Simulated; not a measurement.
**CrCl3: the spin model worked by hand**

The couplings of CrCl3 come from one DFT run. What ordering temperature do they give in mean field, and can the program's values be reproduced by hand?

Main program and level: unnamed code; LDA with U = 3.5 eV on Cr d; plane-wave spin-polarised DFT, collinear, default PAW files, exchange couplings from one run's states.

In doubt: couplings from runs with rigid moments are approximate, which bears on exchange couplings and what follows from them.

## (1) Starting point

Symmetry: R-3, No. 148, trigonal system. The conventional cell has a = 5.996 Å, b = 5.996 Å, c = 17.885 Å, α = 90.00°, β = 90.00°, γ = 120.00°. Nearest to Cr lie 6 Cl at 2.35 Å. Cl has 2 Cr at 2.35 Å nearest. Farther neighbours and most contacts between anions are not listed.

## (2) What the run gave

Contents of input.yaml:

```yaml
crystal:
  lattice:
    - [2.9980550308, 1.7309278791, 5.9617363935]
    - [-2.9980550308, 1.7309278791, 5.9617363935]
    - [0.0, -3.4618557582, 5.9617363935]
  atoms:
    - { symbol: Cr, position: [0.33346941, 0.33346941, 0.33346941], spin: 2.8 }
    - { symbol: Cr, position: [0.66653059, 0.66653059, 0.66653059], spin: 2.8 }
    - { symbol: Cl, position: [0.7189922, 0.07437532, 0.43065408] }
    - { symbol: Cl, position: [0.92562468, 0.56934592, 0.2810078] }
    - { symbol: Cl, position: [0.07437532, 0.43065408, 0.7189922] }
    - { symbol: Cl, position: [0.56934592, 0.2810078, 0.92562468] }
    - { symbol: Cl, position: [0.2810078, 0.92562468, 0.56934592] }
    - { symbol: Cl, position: [0.43065408, 0.7189922, 0.07437532] }
magnetization:
  spin_polarized: true
kpoints:
  mp_grid: { grid: [6, 6, 6] }
  band_path:
    path:
      - [0.0, 0.0, 0.0]
      - [-0.5, -0.5, -0.5]
      - [-0.5, -0.222864704, -0.777135296]
      - [-0.222864704, 0.222864704, -0.5]
      - [0.0, 0.0, -0.5]
      - [0.0, 0.0, 0.0]
      - [0.0, 0.361432352, -0.361432352]
    npoints: 11
hamiltonian:
  xc: lda
  hubbard:
    sites: [{ species: Cr, l: d, u_eff: 3.5, starting_ns: occupation_matrices }]
    projectors: ortho-atomic
scf:
  occupations: { method: fermi_dirac, width: 0.02 }
  lower_state_search: "off"
output:
  write_bands: true
  eigenstates:
    nscf_kmesh: { grid: [6, 6, 6] }
    top_band: c70
    exchange_couplings: { magnetic: [{ species: Cr }] }
checkpoint:
  read: ground.run
```

The run is started by

```
$ dft run input.yaml --threads 4 --pin off --max-ram 8192MiB --backend cpu --events-out ev --progress --plain --runs-dir out
```

Numbers of over 12 decimals in the logs are rounded to 6 here.

The log of the run:

```text
[...]
k-point 0 ↑: bands = [... 31 lower, 1.7613, 1.9969, 2.3048, 2.4070, 2.4070, 2.6461, 2.6461, 5.1246, ... 7 higher]
  k-point 1 ↑: bands = [... 31 lower, 1.7642, 2.0346, 2.3121, 2.3638, 2.3942, 2.5681, 2.7029, 5.0832, ... 7 higher]
  k-point 2 ↑: bands = [... 31 lower, 1.8063, 2.1388, 2.1767, 2.2844, 2.4320, 2.5204, 2.7935, 5.0353, ... 7 higher]
  k-point 39 ↓: bands = [... 31 lower, 2.3276, 6.6223, 6.6223, 6.7645, 6.7691, 6.9015, 6.9015, 7.2146, ... 7 higher]
Occupation matrices written to <dir>
[key lines of the parts left out:]
SCF converged after 13 iterations
Magnetization: 6.0000 μB (38.0000 up, 32.0000 down)
Free energy (F): -12914.542417 eV
Fermi energy:    3.889702 eV
```

Wall time 5 min (4 threads of Arm Neoverse V2, shared host); peak memory 2 GiB; 20 min of CPU time.

This run about the ferromagnetic state, at constrained moments, gave the couplings below. The convention is E = −Σ J_ij e_i·e_j over ordered pairs of unit vectors, so every pair counts twice and J > 0 favours parallel moments. The Cr atoms that carry the moments see the same couplings, so one of them stands for all; s is +1 for neighbours whose moment is parallel in this state and −1 for opposed ones.

| distance (Å) | neighbours z | s | J (meV) |
| --- | --- | --- | --- |
| 3.46 | 3 | +1 | 4.24 |
| 5.96 | 1 | +1 | 0.0213 |
| 6.00 | 6 | +1 | 0.236 |

Shells beyond 6.00 Å are left out: from this cut on the running sum stays, over the next shells, within 2.5 % of the sum out to 11.9 Å, so closeness to the program's value is partly built in; the exercise shows the formula.

## (3) The molecular field

In mean field each spin sees h = 2 J₀ m along its own direction, with J₀ = Σ z s J (the 2 comes from counting each pair twice). For classical unit spins m = coth x − 1/x with x = h/k_BT, which is x/3 for small x, so order sets in at k_BT = 2 J₀/3.

| distance (Å) | z × s × J | term (meV) | running J₀ (meV) | 2 J₀/3k_B (K) |
| --- | --- | --- | --- | --- |
| 3.46 | 3 × (+1) × (4.24) | 12.7 | 12.7 | 98.4 |
| 5.96 | 1 × (+1) × (0.0213) | 0.0213 | 12.7 | 98.6 |
| 6.00 | 6 × (+1) × (0.236) | 1.42 | 14.2 | 110 |

With k_B = 0.08617 meV/K: T = 2 × 14.16 / (3 × 0.08617) = 110 K. The program, summing all shells, gives 111 K.

## (4) Energies of other orders

The energy of a collinear order is −Σ z s J a spin, with the signs s of that order. Summed by program over every pair out to 11.9 Å, against the free energies of self-consistent runs at a smearing of 0.02 eV (meV a magnetic atom, above «ferro ++»; q in fractions of the reciprocal vectors of the smallest cell):

| typed order | from the couplings | self-consistent | largest moment (μB) |
| --- | --- | --- | --- |
| antiferro q=(0,0,1/2) +−−+ | 19.1 | 18.6 | 2.79 |
| antiferro +− | 25.4 | 24.1 | 2.78 |
| antiferro q=(1/2,1/2,1/2) +−+− | 25.6 | 24.3 | 2.78 |

## (5) Outcome

```yaml
j0_from_the_table: 14.2 meV
mean_field_temperature_by_hand: 110 K
mean_field_temperature_of_the_program: 111 K
```

In words: The table gives J₀ = 14.2 meV and a mean-field temperature of 110 K, 1.3 % from the program's value. Summed by distance, the neighbours at 3.46 Å support the order most, with 12.7 meV. The couplings miss the energies of the other orders by up to 5 %; leaving out the last 1 Å of pairs moves the sums by under 0.01 meV. Fluctuations lower the estimate: 51.1 K by Tyablikov, against 111 K in mean field. The measured 15 K (Neel temperature, onset of (0,0,9/2) magnetic Bragg peak; “Gapless Dirac magnons in CrCl3” (2021, arxiv:2110.10771)) is not set against the computed temperatures: the state computed is of another kind than the measured one, or its couplings lead away from it.

**Limits.** In sibling runs with other settings (the kind of rotation and doping; 1 of 6 at rigid moments) the mean-field temperature, where this order stays the lowest by its couplings, runs from 103 to 415 K. This exercise is set only for crystals whose listed pairs give the program's mean-field value within 4 %, so that agreement is no test of the method. Temperatures are for classical spins of fixed length. The cell is a computed entry of a database, at its computed volume; whether it is the phase that this substance takes at low temperature was not checked, so the results belong to this structure alone. Left out of this account: 3 Monte Carlo runs that failed a check (kept pairs that miss the full mean field or do not join the spins in all directions, a cold end out of equilibrium, or a doubtful anisotropy). The program's own search for lower states was off in the run that this rests on.

[Logs and program files are shortened in this print: banners, set-up blocks, solver, clock and traceback lines can be left out without a mark of their own.]

[Logs are printed without paths, hosts, clocks, repeated set-up lines and the standing remarks that a program may print on its own settings, such as how far it seeks lower states.]

[Hosts, paths, dates, database ids (printed as entryN), source tags and the programs' standing remarks are cut or masked in the printed files.]

[Where a cell is said to come from a database of computed structures, the database is the Materials Project.]
